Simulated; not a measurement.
# Bands by layer and vacuum level of monolayer SnO, part 4 of 4

Wanted: the bands by layer, the work function or ionisation potential, and valence spectra of monolayer SnO. Spin–orbit coupling is left out of the bands unless a step names it.

DFT, PBEsol, plane-wave PAW, default files, scalar-relativistic.

So far, gap on the k-mesh (eV): step 2 (relaxation) 2.54; step 3 (layer-resolved bands, DOS and potential) 2.58; step 4 (field of 0.05 V/Å) 2.58; step 5 (field of 0.1 V/Å) 2.58.

**6. Field of 0.2 V/Å**

A field of 0.2 V/Å is put across the sheet, as a gate would, with the atoms held; the dipole correction keeps the images out.

File input.yaml:

```yaml
crystal:
  lattice:
    - [3.7986313322, 0.0, 0.0]
    - [0.507972433, 3.7645137808, 0.0]
    - [0.0, 0.0, 17.73552]
  atoms:
    - { symbol: Sn, position: [0.0150038025, 0.0150038025, 0.5669429383] }
    - { symbol: O, position: [1.0144012106, 0.5142943021, 0.5009255101] }
    - { symbol: O, position: [0.5142943021, 1.0144012106, 0.5009255101] }
    - { symbol: Sn, position: [0.5153006847, 0.5153006847, 0.4349679835] }
kpoints:
  mp_grid: { grid: [8, 8, 1] }
  band_path:
    path:
      - [[0.5, 0.0, 0.0], [0.0, 0.0, 0.0], [0.5, 0.5, 0.0]]
      - [[0.5, -0.5, 0.0], [0.0, 0.0, 0.0]]
    npoints: 16
scf:
  occupations: { method: fermi_dirac, width: 0.02 }
  n_extra_bands: 8
hamiltonian:
  xc: pbesol
  pseudopotentials: { kind: paw }
output:
  forces: true
  write_potential: true
  volumetric_format: []
  fatbands: true
efield:
  axis: 3
  dipole_correction: true
  amplitude: 0.2
```

Command:

```
$ dft run input.yaml --threads 4 --pin off --max-ram 11264MiB --backend cpu --events-out ev --progress --plain --runs-dir out
```

Numbers of over 12 decimals in the logs are rounded to 6 here.

Log:

```text
[...]
Crystal: 4 atoms, lattice volume = 253.618 Å³
Basis set: ecut = 420 eV, 4975 PW (Γ), exchange–correlation on 54×54×240 points (8 copies of the dense FFT grid, shifted against one another)
Bands: 28, of which v1, the nominal top of the filled ones, is band 20 counted from 1 (19 counted from 0)
Symmetry: 2 space group operations
[...]
k-points: 21 of 64 (time reversal used)
[...]
SCF iter   1: F=—  HF=-13024.526671 eV  |F-HF|=—  |Δ(HF+E_count)|=         —  Δρ=6.79e-2  dr2=1.47e1  ethr=3.10e-3  p=0.080 e·Å  D=5.73e-2 V/Å  ΔV_dip=-1.02 eV  dr2_dipole=4.23e-4  V_vac-E_F(+/−)=6.63/4.57 eV  ⟨swp⟩=8.0  Hψ=3163  notcnv=0
[...]
SCF iter  11: F=-13020.787624 eV  HF=-13020.787624 eV  |F-HF|=2.91e-9  |Δ(HF+E_count)|=   4.01e-8  Δρ=9.95e-7  dr2=3.29e-9  ethr=2.50e-10  p=0.078 e·Å  D=5.53e-2 V/Å  ΔV_dip=-0.98 eV  dr2_dipole=1.40e-11  V_vac-E_F(+/−)=5.07/2.98 eV  ⟨swp⟩=19.6  Hψ=5440  notcnv=0
SCF 1 converged in 11 iterations: F = -13020.787624 eV  dr2 = 3.29e-9
[...]
SCF converged after 11 iterations
Free energy (F): -13020.787624 eV
[...]
Internal energy: -13020.787624 eV  (E = F + TS)
E sigma→0 (E₀):  -13020.787624 eV
Fermi energy:    -0.166679 eV
Dipole field:    D = 0.055326 V/Å  (p = 0.077545 e·Å, saw-weighted, corrected)
Work function:   not extracted (applied field tilts the vacuum); planar V_es + V_field profile in the machine report
[...]
--- Forces (eV/Å), atoms counted from 1 ---
  atom   1  Sn    -0.00840347    -0.00734569     0.10963214
  atom   2  O      0.00875022     0.01129121    -0.07399503
  atom   3  O      0.01235992     0.00716171    -0.07399503
  atom   4  Sn    -0.01270682    -0.01110736     0.03835571
  max |Σ_I F_I| component: 2.22e-6 eV/Å
--- Band table (eV; the first three rows and the last of 21) ---
  k-point 0: bands = [... 16 lower, -4.1502, -3.6383, -2.2954, -1.6254, 1.3420, 1.6409, 3.2715, 3.8052, ... 4 higher]
  k-point 1: bands = [... 16 lower, -4.0763, -3.7782, -2.4708, -1.6013, 1.7101, 1.9731, 3.2593, 3.5088, ... 4 higher]
  k-point 2: bands = [... 16 lower, -4.2086, -3.9135, -2.7752, -1.5741, 2.3377, 2.4496, 2.6790, 3.8002, ... 4 higher]
  k-point 20: bands = [... 16 lower, -3.1232, -2.6118, -1.9540, -1.8724, 1.4313, 1.6318, 3.5155, 3.9422, ... 4 higher]
```

Elapsed: 9.7 s, on 4 threads of Arm Neoverse V2, shared host; peak memory 0.55 GiB.

This step gave:

```yaml
free_energy: -13020.7876 eV
fermi_energy: -0.1667 eV
gap_on_the_k_mesh: 2.577 eV
gap_on_the_path: 2.501 eV
least_direct_gap_on_the_path: 2.572 eV
dipole_of_the_cell_along_the_normal: 0.078 e*A
```

Electronic bands along the path, in eV, zero at the valence-band maximum; v1 is the highest filled band, c1 the lowest empty one:

```
    point     v4     v3     v2     v1    c1    c2
        S  -3.37  -3.36  -0.69  -0.60  2.95  3.08
  halfway  -2.76  -2.47  -1.33  -0.13  3.79  3.90
        Γ  -2.70  -2.19  -0.85  -0.18  2.79  3.09
  halfway  -3.08  -1.77  -0.61  -0.32  3.88  4.52
        N  -1.68  -1.17  -0.51  -0.42  2.88  3.08
jump to P  -1.68  -1.17  -0.51  -0.42  2.88  3.08
  halfway  -3.05  -2.09  -1.65   0.00  2.76  4.47
        Γ  -2.70  -2.19  -0.85  -0.18  2.79  3.09
```

The electronic bands as a text plot (rows in eV):

```
    4.3 |                     ++++++                ++++
    4.0 |     ++++           +++++  ++             +    +++
    3.6 |   ++++ +++       +++    ++  ++        +++      +++++
    3.2 |+++++     +++++++++        ++++++++++++        +   +++++
    2.8 |++         +++++++             ++++++++     +++      +++
    2.4 |                                       +++++
    2.1 |
    1.7 |
    1.3 |
    0.9 |
    0.5 |
    0.1 |                                           *****
   -0.2 | *************************      *** *******     ********
   -0.6 |*                 *******************
   -1.0 | ***     *********         ************              ***
   -1.4 |    *****                **          *******      ***
   -1.8 |                        *      ************ ******
   -2.1 |           *******  ****     **           **************
   -2.5 |    *****************      **              *          **
   -2.9 | *** ***             **** *                 **  ******
   -3.3 |*  **                   *****                 **
   -3.7 |***                   **     *******       *** *
   -4.1 |   **      *******  **              *******     ********
   -4.4 |     ******       **
         S             Γ                 N|P                    Γ
```

The two runs compared:

```
              quantity  this run  base run  difference
  gap on the path (eV)     2.501     2.495     0.00600
gap on the k-mesh (eV)    2.5767    2.5790    -0.00225
```

The path shows an indirect gap of 2.50 eV (valence top between P and Γ, conduction bottom between P and Γ). The least direct gap is 2.57 eV.

**7. Field of 0.3 V/Å**

A field of 0.3 V/Å is put across the sheet, as a gate would, with the atoms held; the dipole correction keeps the images out.

Changes to input.yaml since step 6:

```diff
@@ -31,2 +31,2 @@
   dipole_correction: true
-  amplitude: 0.2
+  amplitude: 0.3
```

Log:

```text
[...]
Crystal: 4 atoms, lattice volume = 253.618 Å³
Basis set: ecut = 420 eV, 4975 PW (Γ), exchange–correlation on 54×54×240 points (8 copies of the dense FFT grid, shifted against one another)
Bands: 28, of which v1, the nominal top of the filled ones, is band 20 counted from 1 (19 counted from 0)
Symmetry: 2 space group operations
[...]
k-points: 21 of 64 (time reversal used)
[...]
SCF iter   1: F=—  HF=-13024.535592 eV  |F-HF|=—  |Δ(HF+E_count)|=         —  Δρ=6.79e-2  dr2=1.47e1  ethr=3.10e-3  p=0.120 e·Å  D=8.59e-2 V/Å  ΔV_dip=-1.52 eV  dr2_dipole=1.00e-3  V_vac-E_F(+/−)=7.12/4.03 eV  ⟨swp⟩=7.9  Hψ=3173  notcnv=0
[...]
SCF iter  11: F=-13020.797310 eV  HF=-13020.797310 eV  |F-HF|=2.52e-9  |Δ(HF+E_count)|=   3.53e-8  Δρ=9.63e-7  dr2=2.91e-9  ethr=2.50e-10  p=0.116 e·Å  D=8.29e-2 V/Å  ΔV_dip=-1.47 eV  dr2_dipole=1.72e-11  V_vac-E_F(+/−)=5.57/2.44 eV  ⟨swp⟩=19.8  Hψ=5489  notcnv=0
SCF 1 converged in 11 iterations: F = -13020.797310 eV  dr2 = 2.91e-9
[...]
SCF converged after 11 iterations
Free energy (F): -13020.797310 eV
[...]
Internal energy: -13020.797310 eV  (E = F + TS)
E sigma→0 (E₀):  -13020.797310 eV
Fermi energy:    -0.171614 eV
Dipole field:    D = 0.082899 V/Å  (p = 0.116189 e·Å, saw-weighted, corrected)
Work function:   not extracted (applied field tilts the vacuum); planar V_es + V_field profile in the machine report
[...]
--- Forces (eV/Å), atoms counted from 1 ---
  atom   1  Sn    -0.00844935    -0.00738580     0.15209371
  atom   2  O      0.00869578     0.01134760    -0.11451285
  atom   3  O      0.01240852     0.00710022    -0.11451285
  atom   4  Sn    -0.01265523    -0.01106226     0.07692740
  max |Σ_I F_I| component: 4.58e-6 eV/Å
--- Band table (eV; the first three rows and the last of 21) ---
  k-point 0: bands = [... 16 lower, -4.1546, -3.6428, -2.2999, -1.6304, 1.3080, 1.6538, 2.9710, 3.8000, ... 4 higher]
  k-point 1: bands = [... 16 lower, -4.0809, -3.7828, -2.4756, -1.6055, 1.6669, 1.9904, 3.1155, 3.3501, ... 4 higher]
  k-point 2: bands = [... 16 lower, -4.2130, -3.9181, -2.7805, -1.5773, 2.3160, 2.3999, 2.7072, 3.6928, ... 4 higher]
  k-point 20: bands = [... 16 lower, -3.1277, -2.6198, -1.9539, -1.8769, 1.4248, 1.6263, 3.5125, 3.9388, ... 4 higher]
```

Wall time 9.8 s (4 threads); peak memory 0.54 GiB.

This step gave:

```yaml
free_energy: -13020.7973 eV
fermi_energy: -0.1716 eV
gap_on_the_k_mesh: 2.574 eV
gap_on_the_path: 2.498 eV
least_direct_gap_on_the_path: 2.568 eV
dipole_of_the_cell_along_the_normal: 0.116 e*A
```

The electronic bands at the labelled points (eV, zero at the valence-band maximum; v1 is the highest filled band, c1 the lowest empty one):

```
    point     v4     v3     v2     v1    c1    c2
        S  -3.37  -3.36  -0.71  -0.58  2.91  3.11
  halfway  -2.76  -2.47  -1.33  -0.13  3.77  3.85
        Γ  -2.70  -2.19  -0.85  -0.18  2.76  3.10
  halfway  -3.08  -1.78  -0.61  -0.32  3.87  4.47
        N  -1.68  -1.17  -0.50  -0.43  2.88  3.08
jump to P  -1.68  -1.17  -0.50  -0.43  2.88  3.08
  halfway  -3.06  -2.09  -1.65   0.00  2.75  4.44
        Γ  -2.70  -2.19  -0.85  -0.18  2.76  3.10
```

The electronic bands as a text plot (rows in eV):

```
    4.3 |                     ++++++                ++++
    4.0 |     +++++          +++++  ++             +    +  +
    3.6 |   ++++ +++       +++    ++  ++        +++      ++ ++
    3.2 |+++++     +++++++++        ++++++++++++        +  ++++++
    2.8 |++         +++++++             ++++++++     +++      +++
    2.4 |                                       +++++
    2.0 |
    1.7 |
    1.3 |
    0.9 |
    0.5 |
    0.1 |                                           *****
   -0.2 | *************************      *** *******     ********
   -0.6 |*                 *******************
   -1.0 | ***     *********         ************              ***
   -1.4 |    *****                **          *******      ***
   -1.8 |                        *      ************ ******
   -2.2 |           *******  ****     **           **************
   -2.5 |    *****************      **              *          **
   -2.9 | *** ***             **** *                 **  ******
   -3.3 |*  **                   *****                 **
   -3.7 |***                   **     *******       *** *
   -4.1 |   **      *******  **              *******     ********
   -4.4 |     ******       **
         S             Γ                 N|P                    Γ
```

The two runs compared:

```
              quantity  this run  base run  difference
  gap on the path (eV)    2.4978     2.495     0.00280
gap on the k-mesh (eV)    2.5736    2.5790    -0.00535
```

On this path the gap is indirect, 2.50 eV, with the valence top between P and Γ and the conduction bottom between P and Γ. The least direct gap is 2.57 eV.

**8. Field of 0.4 V/Å**

A field of 0.4 V/Å is put across the sheet, as a gate would, with the atoms held; the dipole correction keeps the images out.

Changes to input.yaml since step 7:

```diff
@@ -31,2 +31,2 @@
   dipole_correction: true
-  amplitude: 0.3
+  amplitude: 0.4
```

Log:

```text
[...]
Crystal: 4 atoms, lattice volume = 253.618 Å³
Basis set: ecut = 420 eV, 4975 PW (Γ), exchange–correlation on 54×54×240 points (8 copies of the dense FFT grid, shifted against one another)
Bands: 28, of which v1, the nominal top of the filled ones, is band 20 counted from 1 (19 counted from 0)
Symmetry: 2 space group operations
[...]
k-points: 21 of 64 (time reversal used)
[...]
SCF iter   1: F=—  HF=-13024.555766 eV  |F-HF|=—  |Δ(HF+E_count)|=         —  Δρ=6.79e-2  dr2=1.47e1  ethr=3.10e-3  p=0.172 e·Å  D=1.23e-1 V/Å  ΔV_dip=-2.17 eV  dr2_dipole=2.89e-3  V_vac-E_F(+/−)=7.60/3.62 eV  ⟨swp⟩=7.6  Hψ=3202  notcnv=0
[...]
SCF iter  11: F=-13020.810867 eV  HF=-13020.810867 eV  |F-HF|=6.26e-9  |Δ(HF+E_count)|=   2.22e-8  Δρ=1.64e-6  dr2=7.42e-9  ethr=2.50e-10  p=0.155 e·Å  D=1.11e-1 V/Å  ΔV_dip=-1.96 eV  dr2_dipole=7.12e-11  V_vac-E_F(+/−)=6.07/1.89 eV  ⟨swp⟩=20.0  Hψ=5532  notcnv=0
SCF 1 converged in 11 iterations: F = -13020.810867 eV  dr2 = 7.42e-9
[...]
SCF converged after 11 iterations
Free energy (F): -13020.810867 eV
[...]
Internal energy: -13020.810867 eV  (E = F + TS)
E sigma→0 (E₀):  -13020.810867 eV
Fermi energy:    -0.178624 eV
Dipole field:    D = 0.110544 V/Å  (p = 0.154937 e·Å, saw-weighted, corrected)
Work function:   not extracted (applied field tilts the vacuum); planar V_es + V_field profile in the machine report
[...]
--- Forces (eV/Å), atoms counted from 1 ---
  atom   1  Sn    -0.00849592    -0.00742650     0.19522539
  atom   2  O      0.00864307     0.01140409    -0.15490763
  atom   3  O      0.01245746     0.00704043    -0.15490763
  atom   4  Sn    -0.01260499    -0.01101835     0.11460707
  max |Σ_I F_I| component: 1.72e-5 eV/Å
--- Band table (eV; the first three rows and the last of 21) ---
  k-point 0: bands = [... 16 lower, -4.1609, -3.6493, -2.3063, -1.6375, 1.2614, 1.6683, 2.6578, 3.7928, ... 4 higher]
  k-point 1: bands = [... 16 lower, -4.0874, -3.7892, -2.4824, -1.6116, 1.6085, 2.0085, 2.8379, 3.3112, ... 4 higher]
  k-point 2: bands = [... 16 lower, -4.2194, -3.9246, -2.7880, -1.5819, 2.2639, 2.3587, 2.7324, 3.4223, ... 4 higher]
  k-point 20: bands = [... 16 lower, -3.1341, -2.6311, -1.9539, -1.8833, 1.4155, 1.6185, 3.5082, 3.9340, ... 4 higher]
```

Elapsed: 9.9 s, on 4 threads; peak memory 0.54 GiB.

Numbers from this step:

```yaml
free_energy: -13020.8109 eV
fermi_energy: -0.1786 eV
gap_on_the_k_mesh: 2.569 eV
gap_on_the_path: 2.493 eV
least_direct_gap_on_the_path: 2.563 eV
dipole_of_the_cell_along_the_normal: 0.155 e*A
```

The electronic bands at the labelled points (eV, zero at the valence-band maximum; v1 is the highest filled band, c1 the lowest empty one):

```
    point     v4     v3     v2     v1    c1    c2
        S  -3.38  -3.36  -0.73  -0.56  2.87  3.14
  halfway  -2.77  -2.47  -1.33  -0.13  3.72  3.81
        Γ  -2.71  -2.19  -0.85  -0.18  2.72  3.12
  halfway  -3.08  -1.78  -0.61  -0.32  3.86  4.39
        N  -1.68  -1.18  -0.50  -0.43  2.87  3.07
jump to P  -1.68  -1.18  -0.50  -0.43  2.87  3.07
  halfway  -3.06  -2.10  -1.66   0.00  2.75  4.39
        Γ  -2.71  -2.19  -0.85  -0.18  2.72  3.12
```

The electronic bands as a text plot (rows in eV):

```
    4.3 |                     ++++++                ++++
    3.9 |     +++++          +++++  ++             +    +  +
    3.6 |   ++++++++       +++    ++  ++        +++      ++ ++
    3.2 |+++++     ++++++++++       ++++++++++++        +  ++++++
    2.8 |++         +++++++             ++++++++     +++      +++
    2.4 |                                       +++++
    2.0 |
    1.7 |
    1.3 |
    0.9 |
    0.5 |
    0.1 |                                           *****
   -0.2 | *************************      *** *******     ********
   -0.6 |*                 *******************
   -1.0 | ***     *********         ************              ***
   -1.4 |    *****                **          *******      ***
   -1.8 |                        *      ************ ******
   -2.2 |           *******  ****     **           **************
   -2.5 |    *****************      **              *          **
   -2.9 | *** ***             **** *                 **  ******
   -3.3 |*  **                   *****                 **
   -3.7 |***                   **     *******       *** *
   -4.1 |   **      *******  **              *******     ********
   -4.4 |     ******       **
         S             Γ                 N|P                    Γ
```

Side by side:

```
              quantity  this run  base run  difference
  gap on the path (eV)    2.4934     2.495    -0.00160
gap on the k-mesh (eV)    2.5693    2.5790    -0.00971
```

For the gap on the k-mesh, step 4 gave 2.58 eV; this run, with field along the normal (V/Å) 0.4, gives 2.57 eV.

**9. Summary of results**

```yaml
ionisation_potential: 5.36 eV
electron_affinity_kohn_sham: 2.87 eV
```

What this shows: The valence top of monolayer SnO lies 5.36 eV below the vacuum and the lowest empty level 2.87 eV. The gap on the path is indirect, between two points on the line from P to Γ. At 21.2 eV the valence spectrum has its highest listed peaks within 10.8 eV at 0.7 eV (O 2p), 2.4 eV (O 2p), 2.8 eV (O 2p), 4.0 eV (O 2p) and 4.8 eV (O 2p). At 1486.7 eV the valence spectrum has its highest listed peaks within 13 eV at 0.2 eV (Sn 5s), 0.6 eV (Sn 5s), 1.3 eV (Sn 5s), 4.8 eV (mixed, Sn 5s leading) and 7.1 eV (Sn 5s), and the deeper Sn 4d line at 20.2 eV is higher still (without the spin–orbit splitting that a measurement shows). The shell named is the one with most of the intensity, cross sections included, not always the one with most states there. In the main run, from 1486.7 eV towards hard X-rays the Sn 5s share grows by 8 points, as its cross section falls more slowly with photon energy than those of the shells it gains on. With a field of 0.4 V/Å along the normal, the gap on the path stays within 0.02 eV. The in-plane lattice is the parent's, not this functional's own, and band edges are sensitive to such strain. Where the k-mesh misses a band edge that the path finds, ionisation potential and affinity are moved to the path's edges (step: bands). Semilocal functionals put filled localised shells such as Sn 4d too near the top of the filled states. Spin–orbit coupling is left out, which matters for the heavy atoms here. The affinity uses the Kohn–Sham gap, which is too small, so the true affinity is lower and the true ionisation potential usually higher.

[Logs are printed without paths, hosts, clocks, repeated set-up lines and the standing remarks that a program may print on its own settings, such as how far it seeks lower states.]

[Hosts, paths, dates, database ids (printed as entryN), source tags and the programs' standing remarks are cut or masked in the printed files.]

[Maps of the electrostatic potential energy from the program leave out the sawtooth potential of an applied field or a dipole correction, so their vacuum need not be flat; work functions include it.]
